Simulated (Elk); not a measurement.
# MnO2: cost and accuracy of the basis cutoff

Aim: see how far moments and order energies of MnO2 move with the basis cutoff, and what each rung costs.

Method: LDA (Perdew-Wang) with U = 4.90 eV, J = 0.90 eV on Mn d; all-electron APW+lo, Dirac cores, scalar-relativistic bands, in Elk 11.2.3 (patched build).

**1. Starting point**

It takes space group P-3m1 (No. 164, trigonal). The conventional cell has a = 2.857 Å, b = 2.857 Å, c = 4.601 Å, α = 90.00°, β = 90.00°, γ = 120.00°. Nearest to Mn lie 6 O at 1.90 Å. Nearest to O lie 3 Mn at 1.90 Å. Farther neighbours and most contacts between anions are not listed.

Coordinates:

```cif
data_structure
_symmetry_space_group_name_H-M 'P 1'
_symmetry_Int_Tables_number 1
_cell_length_a 2.8566
_cell_length_b 2.8566
_cell_length_c 4.6014
_cell_angle_alpha 90.000
_cell_angle_beta 90.000
_cell_angle_gamma 120.000
_cell_volume 32.52
loop_
_atom_site_label
_atom_site_type_symbol
_atom_site_fract_x
_atom_site_fract_y
_atom_site_fract_z
_atom_site_occupancy
Mn1 Mn 0.00000 0.00000 0.50000 1
O2 O 0.66667 0.33333 0.29371 1
O3 O 0.33333 0.66667 0.70629 1
```

The cell comes from a database of computed structures and need not be the stable phase.

**2. Rung 1 (rgkmax 4.5), start ferro +**

The ladder starts at a small basis and climbs, to see from where on the results stand still.

The last three numbers of an atom's line are a seed field in its sphere. It points against the wanted moment and shrinks by the factor reducebf each loop.

elk.in

```
tasks
  0

xctype
  3

rgkmax
  4.5

nempty
  12

swidth
  0.005

reducebf
  0.6

epsengy
  1e-05

maxscl
  100

lmaxi
  3

gmaxvr
  10.0

spinpol
  .true.

sppath
  './'

avec
  5.39815041454 0.00000000000 0.00000000000
  -2.69907520727 4.67493539259 0.00000000000
  0.00000000000 0.00000000000 8.69533676828

atoms
  2
  'Mn.in'
  1
  0.0000000000 0.0000000000 0.5000000000   0.000000 0.000000 -0.337500
  'O.in'
  2
  0.6666666700 0.3333333300 0.2937074300   0.000000 0.000000 0.000000
  0.3333333300 0.6666666700 0.7062925700   0.000000 0.000000 0.000000

ngridk
  8 8 4

dft+u
  1 1
  1 2 0.180072 0.033074
```

On the command line:

```bash
> OMP_NUM_THREADS=2 elk
```

Numbers of over 12 decimals in the logs are rounded to 6 here.

Output:

```text
Warning(gndstate): forces or DFT+U at lmaxo under 8 : 6
  [figures from our tests cut]: type lmaxo 8 and lmaxapw 10

--- INFO.OUT ---
┌─────────────────────────┐
│ Elk code version 11.2.3 │
└─────────────────────────┘

All units are atomic (Hartree, Bohr, etc.)

┌─────────────────────────────────────────────────┐
│ Ground-state run starting from atomic densities │
└─────────────────────────────────────────────────┘

Lattice vectors :
   5.398150415       0.000000000       0.000000000
  -2.699075207       4.674935393       0.000000000
   0.000000000       0.000000000       8.695336768

Species : 1 (Mn)
 parameters loaded from : Mn.in
 name : manganese
 nuclear charge    :   -25.00000000
 electronic charge :    25.00000000
 atomic mass :    100145.9370
 muffin-tin radius :    2.026268672
 number of radial points in muffin-tin :    497
 inner part over the whole radius :   0.9986718747E-02
 number on inner part of muffin-tin    :    349
 approximate nuclear radius :   0.7074591925E-04
 number of mesh points to nuclear radius :    167
 atomic positions (lattice), magnetic fields (Cartesian) :
  1 :   0.00000000  0.00000000  0.00000000    0.00000000  0.00000000 -0.33750000

Species : 2 (O)
 parameters loaded from : O.in
 name : oxygen
 nuclear charge    :   -8.000000000
 electronic charge :    8.000000000
 atomic mass :    29165.12205
 muffin-tin radius :    1.519701504
 number of radial points in muffin-tin :    297
 inner part over the whole radius :   0.9751589621E-02
 number on inner part of muffin-tin    :    203
 approximate nuclear radius :   0.5115538663E-04
 number of mesh points to nuclear radius :     88
 atomic positions (lattice), magnetic fields (Cartesian) :
  1 :  -0.33333333  0.33333333 -0.20629257    0.00000000  0.00000000  0.00000000
  2 :   0.33333333 -0.33333333  0.20629257    0.00000000  0.00000000  0.00000000

Total number of atoms per unit cell :    3
Total muffin-tin volume :    64.25127233
 ratio of muffin-tin to unit cell volume :   0.2928024663

Spin treatment :
 spin-polarised
 global magnetic field (Cartesian) :    0.000000000       0.000000000       0.000000000
 collinear magnetisation in z-direction

Number of Bravais lattice symmetries :   24
Number of crystal symmetries         :   12
Crystal has inversion symmetry
Real symmetric eigensolver will be used

k-point grid :      8     8     4
k-point offset :    0.000000000       0.000000000       0.000000000
k-point set is reduced with full crystal symmetry group
Total number of k-points :       35

Muffin-tin radius times maximum |G+k| :    4.500000000
 using average radius
Maximum |G+k| for APW functions       :    2.664997034
Maximum (1/2)|G+k|²                   :    3.551104595
Maximum |G| for potential and density :    10.00000000
Constant for pseudocharge density :    5
 order of it for each species :   12  12
 order of it for pair densities of each species (exact exchange by exxq0 0: 12) :    4   3
Radial integration step length :    1

G-vector grid sizes :     18    18    28
Number of G-vectors :     3705

Maximum angular momentum used for
 APW functions            :    8
 outer part of muffin-tin :    6
 inner part of muffin-tin :    3

Number of empty states         :     36
Total number of valence states :    100
Total number of core states    :     14

Third-order local-orbitals added for an l without core states : T
Total number of local-orbitals :     39

Exchange-correlation functional :      3     0     0
 Perdew-Wang/Ceperley-Alder, Phys. Rev. B 45, 13244 (1992)
 gradient requirement :    0
 local density approximation (LDA)

DFT+U calculation
 fully localised limit (FLL)
 see Phys. Rev. B 52, R5467 (1995)
 species : 1 (Mn), l = 2, U =   0.18007200, J =   0.03307400

Smearing type :    3
 Fermi-Dirac
Smearing width :   0.5000000000E-02
Effective electronic temperature (K) :    1578.875124

Mixing type :    3
 Broyden mixing, J. Phys. A: Math. Gen. 17, L317 (1984)

Kohn-Sham potential initialised from atomic data

┌──────────────────────────────┐
│ Self-consistent loop started │
└──────────────────────────────┘

┌─────────────────┐
│ Loop number : 1 │
└─────────────────┘

Energies :
 Fermi                       :     0.116316
 sum of occupied eigenvalues :     -754.30853924742
 electron kinetic            :      1316.2107657772
 core electron kinetic       :      1165.8918259595
 Coulomb                     :     -2556.0429897432
 Coulomb potential           :     -1990.2924228952
 nuclear-nuclear             :     -183.36958596045
 electron-nuclear            :     -2761.9632268868
 Hartree                     :      389.28982310398
 Madelung                    :     -1560.8967782956
 xc potential                :     -80.095747106749
 xc effective B-field        :    -0.155760
 external B-field            :      0.000000
 exchange                    :     -62.741887175058
 correlation                 :     -3.227462
 DFT+U                       :     0.189309
 electron entropic           :    -0.11063609041727E-02
 total energy                :     -1305.6133703533
 (external B-field energy excluded from total)

Density of states at Fermi energy :    10.65018186
 (states/Hartree/unit cell)

Estimated indirect band gap :   0.1056608343E-01
 from k-point 11 to k-point 30
Estimated direct band gap   :   0.1860088364E-01
 at k-point 11

Charges :
 core                        :    14.00000000
 valence                     :    27.00000000
 interstitial                :    4.558197628
 muffin-tins (core leakage)
  species : 1 (Mn)
   atom 1                    :    22.24558222     ( -0.3441666831E-05)
  species : 2 (O)
   atom 1                    :    7.098110076     ( -0.4001177899E-05)
   atom 2                    :    7.098110076     ( -0.4001177899E-05)
 total in muffin-tins        :    36.44180237
 total calculated charge     :    40.99945517
 total charge                :    41.00000000
 error                       :   0.5448309184E-03

Moments :
 interstitial                :   0.2422097693
 muffin-tins
  species : 1 (Mn)
   atom 1                    :    2.636859645
  species : 2 (O)
   atom 1                    :   0.3066015985E-01
   atom 2                    :   0.3066015985E-01
 total in muffin-tins        :    2.698179965
 total moment                :    2.940389734

[... earlier loops left out ...]

┌──────────────────┐
│ Loop number : 30 │
└──────────────────┘

Energies :
 Fermi                       :     0.146351
 sum of occupied eigenvalues :     -753.06009123657
 electron kinetic            :      1319.6601370059
 core electron kinetic       :      1165.9211186138
 Coulomb                     :     -2559.4629198225
 Coulomb potential           :     -1985.2295751047
 nuclear-nuclear             :     -183.36958596045
 electron-nuclear            :     -2773.8505201273
 Hartree                     :      397.75718626528
 Madelung                    :     -1566.8481322701
 xc potential                :     -87.312685858470
 xc effective B-field        :    -0.177967
 external B-field            :      0.000000
 exchange                    :     -62.938453671038
 correlation                 :     -3.229550
 DFT+U                       :     0.229991
 electron entropic           :    -0.25112282949474E-05
 total energy                :     -1305.7407978417
 (external B-field energy excluded from total)

Density of states at Fermi energy :   0.8959656622E-02
 (states/Hartree/unit cell)

Estimated indirect band gap :   0.8505734413E-01
 from k-point 6 to k-point 17
Estimated direct band gap   :   0.9079323823E-01
 at k-point 17

Charges :
 core                        :    14.00000000
 valence                     :    27.00000000
 interstitial                :    4.585333853
 muffin-tins (core leakage)
  species : 1 (Mn)
   atom 1                    :    22.90553751     ( -0.3441684727E-05)
  species : 2 (O)
   atom 1                    :    6.754564317     ( -0.4000670570E-05)
   atom 2                    :    6.754564317     ( -0.4000670570E-05)
 total in muffin-tins        :    36.41466615
 total calculated charge     :    40.99952779
 total charge                :    41.00000000
 error                       :   0.4722071704E-03

Moments :
 interstitial                :   0.1630498393
 muffin-tins
  species : 1 (Mn)
   atom 1                    :    2.833869193
  species : 2 (O)
   atom 1                    :   0.1487090114E-02
   atom 2                    :   0.1487090114E-02
 total in muffin-tins        :    2.836843373
 total moment                :    2.999893213

┌──────────────────────────────┐
│ Self-consistent loop stopped │
└──────────────────────────────┘

Warning : forces or DFT+U at lmaxo under 8 : 6

Wrote STATE.OUT
```

Wall time 89 s (2 threads of Arm Neoverse V1, shared host); peak memory 0.07 GiB.

Spin moment in the muffin-tin sphere by atom:

```csv
atom,spin moment in the muffin-tin sphere (μB)
Mn1,2.83
O2,0.00
O3,0.00
```

This step gave:

```yaml
magnetization: 3.000 μB
final_state: ferromagnetic
```

After 30 cycles the largest moment stands at 2.83 μB.

**3. Rung 1 (rgkmax 4.5), start antiferro q=(0,0,1/2) +-**

The second start gives the energy difference between the two end states, the quantity that is followed up the ladder. Its q is in fractions of the reciprocal vectors of the first run's cell.

elk.in

```
tasks
  0

xctype
  3

rgkmax
  4.5

nempty
  12

swidth
  0.005

reducebf
  0.6

epsengy
  1e-05

maxscl
  100

lmaxi
  3

gmaxvr
  10.0

spinpol
  .true.

sppath
  './'

avec
  5.39815041454 0.00000000000 0.00000000000
  -2.69907520727 4.67493539259 0.00000000000
  0.00000000000 0.00000000000 17.39067353656

atoms
  2
  'Mn.in'
  2
  0.0000000000 0.0000000000 0.2500000000   0.000000 0.000000 -0.337500
  0.0000000000 0.0000000000 0.7500000000   0.000000 0.000000 0.337500
  'O.in'
  4
  0.6666666700 0.3333333300 0.1468537150   0.000000 0.000000 0.000000
  0.6666666700 0.3333333300 0.6468537150   0.000000 0.000000 0.000000
  0.3333333300 0.6666666700 0.3531462850   0.000000 0.000000 0.000000
  0.3333333300 0.6666666700 0.8531462850   0.000000 0.000000 0.000000

ngridk
  8 8 2

dft+u
  1 1
  1 2 0.180072 0.033074
```

On the command line:

```bash
> OMP_NUM_THREADS=2 elk
```

Output:

```text
Warning(gndstate): forces or DFT+U at lmaxo under 8 : 6
  [figures from our tests cut]: type lmaxo 8 and lmaxapw 10

--- INFO.OUT ---
┌─────────────────────────┐
│ Elk code version 11.2.3 │
└─────────────────────────┘

All units are atomic (Hartree, Bohr, etc.)

┌─────────────────────────────────────────────────┐
│ Ground-state run starting from atomic densities │
└─────────────────────────────────────────────────┘

Lattice vectors :
   5.398150415       0.000000000       0.000000000
  -2.699075207       4.674935393       0.000000000
   0.000000000       0.000000000       17.39067354

Species : 1 (Mn)
 muffin-tin radius :    2.026268672
 atomic positions (lattice), magnetic fields (Cartesian) :
  1 :   0.00000000  0.00000000  0.00000000    0.00000000  0.00000000 -0.33750000
  2 :   0.00000000  0.00000000  0.50000000    0.00000000  0.00000000  0.33750000

Species : 2 (O)
 muffin-tin radius :    1.519701504
 atomic positions (lattice), magnetic fields (Cartesian) :
  1 :  -0.33333333  0.33333333 -0.10314629    0.00000000  0.00000000  0.00000000
  2 :  -0.33333333  0.33333333  0.39685371    0.00000000  0.00000000  0.00000000
  3 :   0.33333333 -0.33333333  0.10314629    0.00000000  0.00000000  0.00000000
  4 :   0.33333333 -0.33333333 -0.39685371    0.00000000  0.00000000  0.00000000

Total number of atoms per unit cell :    6
Total muffin-tin volume :    128.5025447
 ratio of muffin-tin to unit cell volume :   0.2928024663

Spin treatment :
 spin-polarised
 global magnetic field (Cartesian) :    0.000000000       0.000000000       0.000000000
 collinear magnetisation in z-direction

Number of Bravais lattice symmetries :   24
Number of crystal symmetries         :   24
Crystal has inversion symmetry
[...]
xc effective B-field        :    -0.355678
 external B-field            :      0.000000
 exchange                    :     -125.87675218725
 correlation                 :     -6.459126
 DFT+U                       :     0.459945
 electron entropic           :    -0.44830129717965E-05
 total energy                :     -2611.4816273351
 (external B-field energy excluded from total)

Density of states at Fermi energy :   0.1554098448E-01
 (states/Hartree/unit cell)

Estimated indirect band gap :   0.9176758403E-01
 from k-point 6 to k-point 3
Estimated direct band gap   :   0.9960136767E-01
 at k-point 3

Charges :
 core                        :    28.00000000
 valence                     :    54.00000000
 interstitial                :    9.170586385
 muffin-tins (core leakage)
  species : 1 (Mn)
   atom 1                    :    22.90558023     ( -0.3441685235E-05)
   atom 2                    :    22.90558023     ( -0.3441685235E-05)
  species : 2 (O)
   atom 1                    :    6.754563288     ( -0.4000671439E-05)
   atom 2                    :    6.754563288     ( -0.4000671439E-05)
   atom 3                    :    6.754563288     ( -0.4000671439E-05)
   atom 4                    :    6.754563288     ( -0.4000671439E-05)
 total in muffin-tins        :    72.82941362
 total calculated charge     :    81.99901771
 total charge                :    82.00000000
 error                       :   0.9822897554E-03

Moments :
 interstitial                :   0.1432816031E-16
 muffin-tins
  species : 1 (Mn)
   atom 1                    :    2.832648776
   atom 2                    :   -2.832648776
  species : 2 (O)
   atom 1                    :   0.2099590328E-02
   atom 2                    :  -0.2099590328E-02
   atom 3                    :   0.2099590328E-02
   atom 4                    :  -0.2099590328E-02
 total in muffin-tins        :    0.000000000
 total moment                :   0.1432816031E-16

┌──────────────────────────────┐
│ Self-consistent loop stopped │
└──────────────────────────────┘

Warning : forces or DFT+U at lmaxo under 8 : 6

Wrote STATE.OUT
```

Elapsed: 4.2 min, on 2 threads; peak memory 0.14 GiB.

Spin moment in the muffin-tin sphere by atom:

```csv
atom,spin moment in the muffin-tin sphere (μB)
Mn1,2.83
Mn2,-2.83
O3,0.00
O4,0.00
O5,0.00
O6,0.00
```

This step gave:

```
magnetization : 0 μB
final state   : antiferromagnetic
```

This start lies -0.4 meV a seeded atom from the first; its largest moment is 2.83 μB.

**4. Rung 2 (rgkmax 5.5), start ferro +**

elk.in

```
tasks
  0

xctype
  3

rgkmax
  5.5

nempty
  12

swidth
  0.005

reducebf
  0.6

epsengy
  1e-05

maxscl
  100

lmaxi
  3

gmaxvr
  12.0

spinpol
  .true.

sppath
  './'

avec
  5.39815041454 0.00000000000 0.00000000000
  -2.69907520727 4.67493539259 0.00000000000
  0.00000000000 0.00000000000 8.69533676828

atoms
  2
  'Mn.in'
  1
  0.0000000000 0.0000000000 0.5000000000   0.000000 0.000000 -0.337500
  'O.in'
  2
  0.6666666700 0.3333333300 0.2937074300   0.000000 0.000000 0.000000
  0.3333333300 0.6666666700 0.7062925700   0.000000 0.000000 0.000000

ngridk
  8 8 4

dft+u
  1 1
  1 2 0.180072 0.033074
```

On the command line:

```bash
> OMP_NUM_THREADS=2 elk
```

Output:

```text
Warning(gndstate): forces or DFT+U at lmaxo under 8 : 6
  [figures from our tests cut]: type lmaxo 8 and lmaxapw 10

--- INFO.OUT ---
┌─────────────────────────┐
│ Elk code version 11.2.3 │
└─────────────────────────┘

All units are atomic (Hartree, Bohr, etc.)

┌─────────────────────────────────────────────────┐
│ Ground-state run starting from atomic densities │
└─────────────────────────────────────────────────┘

Lattice vectors :
   5.398150415       0.000000000       0.000000000
  -2.699075207       4.674935393       0.000000000
[...]
total calculated charge     :    40.99824425
 total charge                :    41.00000000
 error                       :   0.1755748651E-02

Moments :
 interstitial                :   0.1416243972
 muffin-tins
  species : 1 (Mn)
   atom 1                    :    2.868140897
  species : 2 (O)
   atom 1                    :  -0.4921606524E-02
   atom 2                    :  -0.4921606524E-02
 total in muffin-tins        :    2.858297684
 total moment                :    2.999922081

┌──────────────────────────────┐
│ Self-consistent loop stopped │
└──────────────────────────────┘

Warning : forces or DFT+U at lmaxo under 8 : 6

Wrote STATE.OUT

[key lines of the parts left out:]
total energy                :     -1306.0043793139
```

It took 93 s on 2 threads; peak memory 0.08 GiB.

Read from the output:

```yaml
magnetization: 3.000 μB
final_state: ferromagnetic
largest_moment: 2.868 μB
```

The largest moment moves by +0.03 μB from rung 1, at 1.0 times its CPU time.

**5. Rung 2 (rgkmax 5.5), start antiferro q=(0,0,1/2) +-**

elk.in

```
tasks
  0

xctype
  3

rgkmax
  5.5

nempty
  12

swidth
  0.005

reducebf
  0.6

epsengy
  1e-05

maxscl
  100

lmaxi
  3

gmaxvr
  12.0

spinpol
  .true.

sppath
  './'

avec
  5.39815041454 0.00000000000 0.00000000000
  -2.69907520727 4.67493539259 0.00000000000
  0.00000000000 0.00000000000 17.39067353656

atoms
  2
  'Mn.in'
  2
  0.0000000000 0.0000000000 0.2500000000   0.000000 0.000000 -0.337500
  0.0000000000 0.0000000000 0.7500000000   0.000000 0.000000 0.337500
  'O.in'
  4
  0.6666666700 0.3333333300 0.1468537150   0.000000 0.000000 0.000000
  0.6666666700 0.3333333300 0.6468537150   0.000000 0.000000 0.000000
  0.3333333300 0.6666666700 0.3531462850   0.000000 0.000000 0.000000
  0.3333333300 0.6666666700 0.8531462850   0.000000 0.000000 0.000000

ngridk
  8 8 2

dft+u
  1 1
  1 2 0.180072 0.033074
```

On the command line:

```bash
> OMP_NUM_THREADS=2 elk
```

Output:

```text
Warning(gndstate): forces or DFT+U at lmaxo under 8 : 6
  [figures from our tests cut]: type lmaxo 8 and lmaxapw 10

--- INFO.OUT ---
┌─────────────────────────┐
│ Elk code version 11.2.3 │
└─────────────────────────┘

All units are atomic (Hartree, Bohr, etc.)

┌─────────────────────────────────────────────────┐
│ Ground-state run starting from atomic densities │
└─────────────────────────────────────────────────┘

Lattice vectors :
   5.398150415       0.000000000       0.000000000
  -2.699075207       4.674935393       0.000000000
[...]
Moments :
 interstitial                :   0.5974321695E-16
 muffin-tins
  species : 1 (Mn)
   atom 1                    :    2.865967635
   atom 2                    :   -2.865967635
  species : 2 (O)
   atom 1                    :  -0.3854317201E-02
   atom 2                    :   0.3854317201E-02
   atom 3                    :  -0.3854317201E-02
   atom 4                    :   0.3854317201E-02
 total in muffin-tins        :    0.000000000
 total moment                :   0.5974321695E-16

┌──────────────────────────────┐
│ Self-consistent loop stopped │
└──────────────────────────────┘

Warning : forces or DFT+U at lmaxo under 8 : 6

Wrote STATE.OUT

[key lines of the parts left out:]
total energy                :     -2612.0087562902
```

It took 4.2 min on 2 threads; peak memory 0.15 GiB.

Read from the output:

* magnetization: 0 μB
* final state: antiferromagnetic
* largest moment: 2.866 μB

This start lies +0.0 meV a seeded atom from the first, a change of +0.5 meV since rung 1; its largest moment is 2.87 μB.

(Continued in part 2 of 2.)

[Logs and program files are shortened in this print: banners, set-up blocks, solver, clock and traceback lines can be left out without a mark of their own.]

[Logs are printed without paths, hosts, clocks, repeated set-up lines and the standing remarks that a program may print on its own settings, such as how far it seeks lower states.]

[Hosts, paths, dates, database ids (printed as entryN), source tags and the programs' standing remarks are cut or masked in the printed files.]

[Where a cell is said to come from a database of computed structures, the database is the Materials Project.]
